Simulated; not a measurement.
**GaSe (layers cut from the bulk crystal): the G0W0 gap against the k mesh**

How dense a mesh does GW need for GaSe (layers cut from the bulk crystal), and how does the time grow?

Main program and level: unnamed code; G0W0 on PBE, plane waves, PAW.

### Step 1. The starting structure

The cell holds 4 atoms: 2 Se and 2 Ga. Its edges and angles: a = 3.773 Å, b = 3.773 Å, c = 32.800 Å, α = 90.0°, β = 90.0°, γ = 120.0°. It derives from GaSe. Vacuum lies along c.

The structure was relaxed with PBE-D3(BJ). The runs that relaxed it are not among those shown. The default PAW set here is soft_2. Its files were made with PBE. The Coulomb interaction is cut off across the vacuum.

### Step 2. The 3×3×1 mesh

Now the one-shot GW correction: screening in the RPA, then the self-energy of the levels asked for.

The input, input.yaml:

```yaml
crystal:
  lattice:
    - [3.7727289166, 0.0, 0.0]
    - [-1.8863644583, 3.2672790834, 0.0]
    - [0.0, 0.0, 32.8]
  atoms:
    - { symbol: Se, position: [0.0, 0.0, 0.426744837] }
    - { symbol: Ga, position: [0.3333333333, 0.6666666667, 0.4627196922] }
    - { symbol: Ga, position: [0.3333333333, 0.6666666667, 0.5372802721] }
    - { symbol: Se, position: [0.0, 0.0, 0.573255163] }
  periodic: [true, true, false]
kpoints:
  mp_grid: { grid: [3, 3, 1] }
hamiltonian:
  xc: pbe
scf:
  occupations: { method: fixed }
gw:
  n_empty_bands: 305
  ecut_chi: 48.0
  qp_bands: [v2, c2]
  qp_kpoints: band_edges
  screening: { model: contour_deformation }
```

Launch:

```console
> dft run input.yaml --threads 3 --pin off --max-ram 92160MiB --backend cuda --events-out ev --progress --plain --runs-dir out --devices 1 --max-vram 13GiB
```

Numbers of over 12 decimals in the logs are rounded to 6 here.

Log:

```text
GPUs: using 1 of 1 available (devices: 1).
Engine: dft, x86_64-unknown-linux-gnu
Pseudopotentials: kind: paw
Pseudopotential: Se, paw, valence charge 16, recommended cutoff 420 eV (normal), Se.paw
Pseudopotential: Ga, paw, valence charge 13, recommended cutoff 420 eV (normal), Ga.paw
Functional definition: PBE
  parameter kappa = 0.804
  parameter beta = 0.066725
  exchange = pbe_x(kappa = kappa, mu = beta*pi^2/3)
  correlation = pbe_c(beta = beta)
device memory: the entry about to start is reckoned to put 3.8 GiB on a device that reports 34.7 GiB free (of which the cap on the GPU budget leaves the run 13.0 GiB)
GPU FFT provider: cuFFT
GPU libraries: cuBLAS 13.8.2, cuFFT 12.4.0, cuSOLVER 12.3.4
Crystal: 4 atoms, lattice volume = 404.311 Å³
Basis set: ecut = 420 eV, 7921 PW (Γ)
Bands: 35, of which v1, the nominal top of the filled ones, is band 29 counted from 1 (28 counted from 0)
Symmetry: 12 space group operations
Space group: P-6m2 (ITA 187), of the structure as read, at distance tolerance 7.4e-5 Å
k-points: 3 of 9 (time reversal used)
Non-local potential: Se, projectors of the file, l = 0: 2, l = 1: 2, l = 2: 3, l = 3: 1
Non-local potential: Ga, projectors of the file, l = 0: 2, l = 1: 2, l = 2: 3, l = 3: 1
PAW form: soft (Blöchl's): semilocal exchange-correlation on the pseudo side does not see the compensation charge
PAW one-centre angular grid: Se, 590 points (default); XC on 64 Gauss nodes
PAW one-centre angular grid: Ga, 590 points (default); XC on 64 Gauss nodes
Initial density: superposition of atomic densities (neutral atoms: chi_scale 0, normalization atom), corrected by the library's trained network
Initial wavefunctions: pseudopotential atomic-orbital guess
GPU buffer pool allocated for 164025 grid points (all kernels)
GPU transforms: local potential and band sums: pruned to the plane-wave sphere, on 25×25×225
Functional: x = pbe(κ = 0.804, μ = 0.219515), c = pbe(β = 0.066725)
SCF iter   1: F=—  HF=-18506.095208 eV  |F-HF|=—  |Δ(HF+E_count)|=         —  Δρ=1.28e-3  dr2=1.11e-2  ethr=1.77e-3  ⟨swp⟩=6.0  Hψ=414  notcnv=0  defer=12
preconditioner: auto → Resta (q_TF=auto, 1.974 Å⁻¹)  ε∞=1.6  [insulator: Δε(μ)=2.141 eV  Ē_g=14.421 eV  n_scr=50 (ndim 8)  ℏωp=11.4 eV  f_vac=0.745  ε∞_Penn≈1.6  vacuum switching on, ρ_ref=1.5e-2 e/Å³]
SCF iter   2: F=—  HF=-18506.093283 eV  |F-HF|=—  |Δ(HF+E_count)|=   1.92e-3  Δρ=5.28e-4  dr2=3.38e-3  ethr=1.91e-5  ⟨swp⟩=3.3  Hψ=247  notcnv=0  defer=12
SCF iter   3: F=—  HF=-18506.093177 eV  |F-HF|=—  |Δ(HF+E_count)|=   1.06e-4  Δρ=3.45e-4  dr2=1.01e-3  ethr=5.82e-6  ⟨swp⟩=3.0  Hψ=129  notcnv=0  defer=12
SCF iter   4: F=—  HF=-18506.093245 eV  |F-HF|=—  |Δ(HF+E_count)|=   6.82e-5  Δρ=1.01e-4  dr2=3.18e-5  ethr=1.74e-6  ⟨swp⟩=2.7  Hψ=143  notcnv=0  defer=12
SCF iter   5: F=—  HF=-18506.093286 eV  |F-HF|=—  |Δ(HF+E_count)|=   4.03e-5  Δρ=3.23e-5  dr2=2.91e-6  ethr=5.49e-8  ⟨swp⟩=3.0  Hψ=199  notcnv=0  defer=12
SCF iter   6: F=—  HF=-18506.093290 eV  |F-HF|=—  |Δ(HF+E_count)|=   3.71e-6  Δρ=1.23e-5  dr2=4.23e-7  ethr=5.02e-9  ⟨swp⟩=3.0  Hψ=225  notcnv=0  defer=12
SCF iter   7: F=-18506.093289 eV  HF=-18506.093289 eV  |F-HF|=6.41e-9  |Δ(HF+E_count)|=   4.05e-7  Δρ=3.52e-6  dr2=4.21e-8  ethr=1.72e-10  ⟨swp⟩=16.7  Hψ=549  notcnv=0
SCF 1 converged in 7 iterations: F = -18506.093289 eV  dr2 = 4.21e-8
[...]
device memory: the entry about to start is reckoned to put 5.2 GiB (of the 5.2 GiB reckoned in all, the device holds 0.1 GiB already) on a device that reports 32.7 GiB free (of which the cap on the GPU budget leaves the run 12.9 GiB)
NSCF: frozen V_eff on 3 k-points
[...]
device memory: the entry about to start is reckoned to put 6.0 GiB on a device that reports 32.8 GiB free (of which the cap on the GPU budget leaves the run 13.0 GiB)
NSCF: frozen V_eff on 3 k-points
G₀W₀ screening: q 1/3
[... further progress lines ...]
device memory: the entry about to start is reckoned to put 1.2 GiB on a device that reports 34.6 GiB free (of which the cap on the GPU budget leaves the run 13.0 GiB)
NSCF: frozen V_eff on 1 k-points
SCF converged after 7 iterations
Free energy (F): -18506.093289 eV
Harris-Foulkes:  -18506.093289 eV  (|F-HF|=6.41e-9)
Internal energy: -18506.093289 eV  (E = F + TS)
E sigma→0 (E₀):  -18506.093289 eV
Fermi energy:    -5.844801 eV
--- Per-component energies (eV) ---
  E_band       = -1640.043521
  E_kinetic    = 469.012839
  E_local      = -154462.819496  (includes V_loc(G=0)·N_el)
  E_nonlocal   = -342.363214
  E_hartree    = 76696.003361
  E_xc         = -346.337200
  E_vxc        = -311.845632  (∫ρ·V_xc dr)
  E_paw        = -7800.030150  (= ΣΔE_a)
  E_vpaw       = -384.057388  (= ΣTr[D̂ρ^β])
  E_aug_tail   = -0.001392  (compensation charges beyond the density's cutoff)
  E_ewald      = 67280.441962
  E_smearing   = -0.000000  (= −TS)
  E_closure    = 0.000000  (closes the sum)
  Σ components = -18506.093289   (vs F -18506.093289, Δ=0.00e0)
--- Band table (eV) ---
  k-point 0: bands = [... 25 lower, -6.2435, -6.1152, -6.1152, -5.8448, -3.7156, -2.7431, -0.9675 (-0.9675°), -0.9675 (-0.9675°), ... 2 higher]
  k-point 1: bands = [... 25 lower, -7.7044, -7.3080, -7.0733, -6.2832, -3.2508, -2.9990, -0.8830, -0.7934, ... 2 higher]
  k-point 2: bands = [... 25 lower, -9.1225, -7.8178, -7.2819, -7.1091, -3.1446, -2.3838, -1.0638, -0.2201, ... 2 higher]
  ° read free of the cell's end (the report's vacuum.weakly_bound_levels)
--- G₀W₀: contour deformation, 6 samples at zero and on the imaginary axis and 1 off it, 9 q-points, 305 empty bands' worth ---
  eigenvalues of the whole cell's RPA ε∞ on this k-mesh (on a slab, of 1 + 4πα/V) = 1.2012, 4.1984, 4.1984; static W/v taken at q = 0 is 0.417932
  gw.qp_kpoints: band_edges: 3 of 3 stored k-points solved, in 2 passes; an edge of the gap read off the rows below is read off those points alone
    ik  band        ε_KS         Σx   Σc(E_QP)       V_xc       Z   E_QP_lin       E_QP  E_QP is
     0    28     -6.1152   -18.7096     2.3841   -16.0082  0.7357    -6.4351    -6.4325  root
     0    29     -5.8448   -15.2035     1.4851   -13.5145  0.7483    -6.0495    -6.0486  root
     0    30     -3.7156    -9.8444    -3.4405   -13.9265  0.7601    -3.0643    -3.0741  root
     0    31     -2.7431    -8.4778    -3.9923   -13.1541  0.7533    -2.0441    -2.0591  root
     1    28     -7.0733   -18.0508     2.5435   -15.1215  0.7261    -7.4636    -7.4591  root
     1    29     -6.2832   -15.9460     1.7893   -13.8797  0.7417    -6.5620    -6.5602  root
     1    30     -3.2508    -7.3412    -3.5408   -11.2249  0.7618    -2.9052    -2.9079  root
     1    31     -2.9990    -9.7310    -3.4984   -13.8965  0.7539    -2.3207    -2.3320  root
     2    28     -7.2819   -15.4794     1.9961   -13.1230  0.7362    -7.6458    -7.6422  root
     2    29     -7.1091   -17.0900     2.5087   -14.2193  0.7184    -7.4754    -7.4711  root
     2    30     -3.1446    -6.9804    -3.3840   -10.5686  0.7629    -2.9394    -2.9403  root
     2    31     -2.3838   -10.2158    -3.4418   -14.3769  0.7545    -1.6511    -1.6646  root
```

Run time: 7.8 s. Hardware: 1 × NVIDIA H100 80GB HBM3 (shared by 6 runs) with 3 threads of AMD EPYC 7R13 (Zen 3), shared host; peak memory 1.4 GiB; 10 s of CPU time.

This step gave:

| Quantity | Value |
| --- | --- |
| bands summed | 334 |
| plane waves in the screening matrix | 301 |
| q-points in the mesh | 9 |
| G0W0 gap on the mesh | 2.975 eV |
| k of the valence top | 0, 0, 0 |
| k of the conduction bottom | 0, 0, 0 |
| starting gap on the mesh | 2.129 eV |
| Z at the valence top | 0.7483 |
| Z at the conduction bottom | 0.7601 |
| least direct G0W0 gap on the computed points | 2.975 eV |

The gap on the mesh goes from 2.13 eV to 2.97 eV, a correction of +0.85 eV. Between the two edge states, bare exchange in place of the xc potential would open the gap by 5.77 eV, and correlation takes back 4.93 eV.

### Step 3. The 6×6×1 mesh

A second mesh at equal bands and cutoff isolates the sampling error.

input.yaml, as its differences from that of step 2:

```diff
@@ -12,3 +12,3 @@
 kpoints:
-  mp_grid: { grid: [3, 3, 1] }
+  mp_grid: { grid: [6, 6, 1] }
 hamiltonian:
```

Log:

```text
GPUs: using 1 of 1 available (devices: 1).
[...]
GPU FFT provider: cuFFT
GPU libraries: cuBLAS 13.8.2, cuFFT 12.4.0, cuSOLVER 12.3.4
Crystal: 4 atoms, lattice volume = 404.311 Å³
Basis set: ecut = 420 eV, 7921 PW (Γ)
Bands: 35, of which v1, the nominal top of the filled ones, is band 29 counted from 1 (28 counted from 0)
[... 1 set-up line as in the run before ...]
[...]
k-points: 7 of 36 (time reversal used)
[...]
GPU buffer pool allocated for 164025 grid points (all kernels)
[...]
SCF iter   1: F=—  HF=-18506.550534 eV  |F-HF|=—  |Δ(HF+E_count)|=         —  Δρ=8.48e-4  dr2=2.64e-3  ethr=1.77e-3  ⟨swp⟩=6.4  Hψ=957  notcnv=0  defer=27
[...]
SCF iter   7: F=-18506.547802 eV  HF=-18506.547802 eV  |F-HF|=2.05e-8  |Δ(HF+E_count)|=   5.32e-7  Δρ=1.25e-6  dr2=5.22e-9  ethr=1.72e-10  ⟨swp⟩=16.6  Hψ=1217  notcnv=0
SCF 1 converged in 7 iterations: F = -18506.547802 eV  dr2 = 5.22e-9
[...]
0    28     -6.2277   -18.2913     1.8468   -16.0035  0.7555    -6.6727    -6.6687  root
     0    29     -5.9248   -15.6468     1.5242   -13.5592  0.7582    -6.4947    -6.4881  root
     0    30     -3.7894   -10.1221    -2.9597   -13.9678  0.7817    -2.8891    -2.9035  root
     0    31     -2.8106    -8.8853    -3.4371   -13.1739  0.7797    -1.9435    -1.9591  root
     1    28     -6.5918   -18.0382     1.9335   -15.6237  0.7520    -7.0778    -7.0728  root
     1    29     -5.8374   -16.0128     1.5477   -13.9245  0.7586    -6.3840    -6.3781  root
     1    30     -2.7248   -10.5995    -3.1807   -14.7625  0.7695    -1.7204    -1.7425  root
     1    31     -2.4363    -7.6180    -3.4865   -11.8060  0.7751    -1.7239    -1.7349  root
[...]
6    28     -7.3554   -15.5531     1.8107   -13.1383  0.7487    -7.9686    -7.9595  root
     6    29     -7.1994   -17.1941     2.3652   -14.2444  0.7303    -7.7945    -7.7838  root
     6    30     -3.2192    -7.0505    -3.1235   -10.5905  0.7785    -2.7994    -2.8026  root
     6    31     -2.4587   -10.0659    -3.3492   -14.4081  0.7658    -1.4419    -1.4657  root
[key lines of the parts left out:]
SCF converged after 7 iterations
Free energy (F): -18506.547802 eV
Fermi energy:    -5.837426 eV
```

The job ended after 33 s (1 × NVIDIA H100 80GB HBM3 (shared by 6 runs) with 3 threads; peak memory 1.6 GiB; 43 s of CPU time).

Numbers from this step:

```yaml
bands_summed: 334
plane_waves_in_the_screening_matrix: 301
q_points_in_the_mesh: 36
g0w0_gap_on_the_mesh: 3.457 eV
k_of_the_valence_top: 0, 0.1667, 0
k_of_the_conduction_bottom: 0, -0.5, 0
starting_gap_on_the_mesh: 2.048 eV
z_at_the_valence_top: 0.7586
z_at_the_conduction_bottom: 0.7788
least_direct_g0w0_gap_on_the_computed_points: 3.585 eV
```

Against the run with 3×3×1 mesh, 305 empty bands, screening to 48 eV, the gap moves by +0.48 eV, while the start moved by −0.08 eV. A band edge is found at another k point on this mesh.

### Step 4. The 9×9×1 mesh

input.yaml, as its differences from that of step 3:

```diff
@@ -12,3 +12,3 @@
 kpoints:
-  mp_grid: { grid: [6, 6, 1] }
+  mp_grid: { grid: [9, 9, 1] }
 hamiltonian:
```

Log:

```text
GPUs: using 1 of 1 available (devices: 1).
[...]
GPU FFT provider: cuFFT
GPU libraries: cuBLAS 13.8.2, cuFFT 12.4.0, cuSOLVER 12.3.4
Crystal: 4 atoms, lattice volume = 404.311 Å³
Basis set: ecut = 420 eV, 7921 PW (Γ)
Bands: 35, of which v1, the nominal top of the filled ones, is band 29 counted from 1 (28 counted from 0)
[... 1 set-up line as in the run before ...]
[...]
k-points: 12 of 81 (time reversal used)
[...]
1    31     -2.2276    -8.8107    -3.4840   -13.1623  0.7771    -1.3443    -1.3601  root
[...]
11    28     -7.3582   -15.5608     1.7867   -13.1391  0.7520    -8.0026    -7.9932  root
    11    29     -7.2036   -17.2020     2.3449   -14.2458  0.7335    -7.8257    -7.8148  root
    11    30     -3.2220    -7.0562    -3.0923   -10.5909  0.7825    -2.7762    -2.7796  root
    11    31     -2.4619   -10.0528    -3.3286   -14.4097  0.7690    -1.4103    -1.4336  root
[key lines of the parts left out:]
SCF converged after 7 iterations
Free energy (F): -18506.559194 eV
Fermi energy:    -5.832755 eV
```

It took 82 s on 1 × NVIDIA H100 80GB HBM3 (shared by 6 runs) with 3 threads; peak memory 1.9 GiB; 1.9 min of CPU time.

Numbers from this step:

```
bands summed                                 : 334
plane waves in the screening matrix          : 301
G0W0 gap on the mesh                         : 3.526 eV
k of the valence top                         : 0.1111, 0.1111, 0
k of the conduction bottom                   : 0, 0.4444, 0
starting gap on the mesh                     : 2.040 eV
least direct G0W0 gap on the computed points : 3.652 eV
```

Against the run with 6×6×1 mesh, 305 empty bands, screening to 48 eV, the gap moves by +0.07 eV. A band edge is found at another k point on this mesh.

### Step 5. The meshes together

Times are wall times on 1 × NVIDIA H100 80GB HBM3 (shared by 6 runs) with 3 threads of AMD EPYC 7R13 (Zen 3), shared host, good to a factor of about two.

```
 mesh  points  irreducible  start (eV)  G0W0 (eV)  shift (eV)  mean of 1 + 4πα/V (set by the cell height)   time
3×3×1       9            3       2.129      2.975      +0.845                                        3.20  7.8 s
6×6×1      36            7       2.048      3.457      +1.409                                        2.30   33 s
9×9×1      81           12       2.040      3.526      +1.486                                        2.19   82 s
```

### Step 6. Outcome

```json
{
  "3×3×1": "2.975 eV (shift +0.845)",
  "6×6×1": "3.457 eV (shift +1.409)",
  "9×9×1": "3.526 eV (shift +1.486)",
  "settings": "PBE start, 305 empty bands, 48 eV"
}
```

The shift is +0.85 eV on 3×3×1 and +1.49 eV on 9×9×1. On 9×9×1 the edges lie at (0.111, 0.111, 0.000) and (0.000, 0.444, 0.000), on 6×6×1 at (0.000, 0.167, 0.000) and (0.000, 0.500, 0.000), so these two shifts belong to different pairs of states. The mean of 1 + 4πα/V (set by the cell height) ranges from 2.19 to 3.20 and ends at 2.19; the coarsest mesh overstates it. On 9×9×1 the states that bound the G0W0 gap lie 2.419 eV apart in the start, so part of the shift is a change of edge. The starting gap changes too, by 0.09 eV, since the meshes hold different points and converge the density differently. From 9 to 81 points the time grows 10-fold. Bands and cutoff are modest here, so the values stand off the basis limit. The mesh in the plane is coarse for a sheet; gap and any exciton binding can still move on denser ones. The many-body steps are scalar-relativistic: spin-orbit coupling is not in them.

[Paths, hosts, dates, memory and timing lines, banners, echoed tables and standing remarks are left out of the program output.]

[Logs are printed without paths, hosts, clocks, repeated set-up lines and the standing remarks that a program may print on its own settings, such as how far it seeks lower states.]

[Runs of the session that timed out or met a known fault of the program may be left out.]

[Cells called generated may have been cut or substituted from an entry of the Crystallography Open Database or the Materials Project.]

[Hosts, paths, dates, database ids (printed as entryN), source tags and the programs' standing remarks are cut or masked in the printed files.]
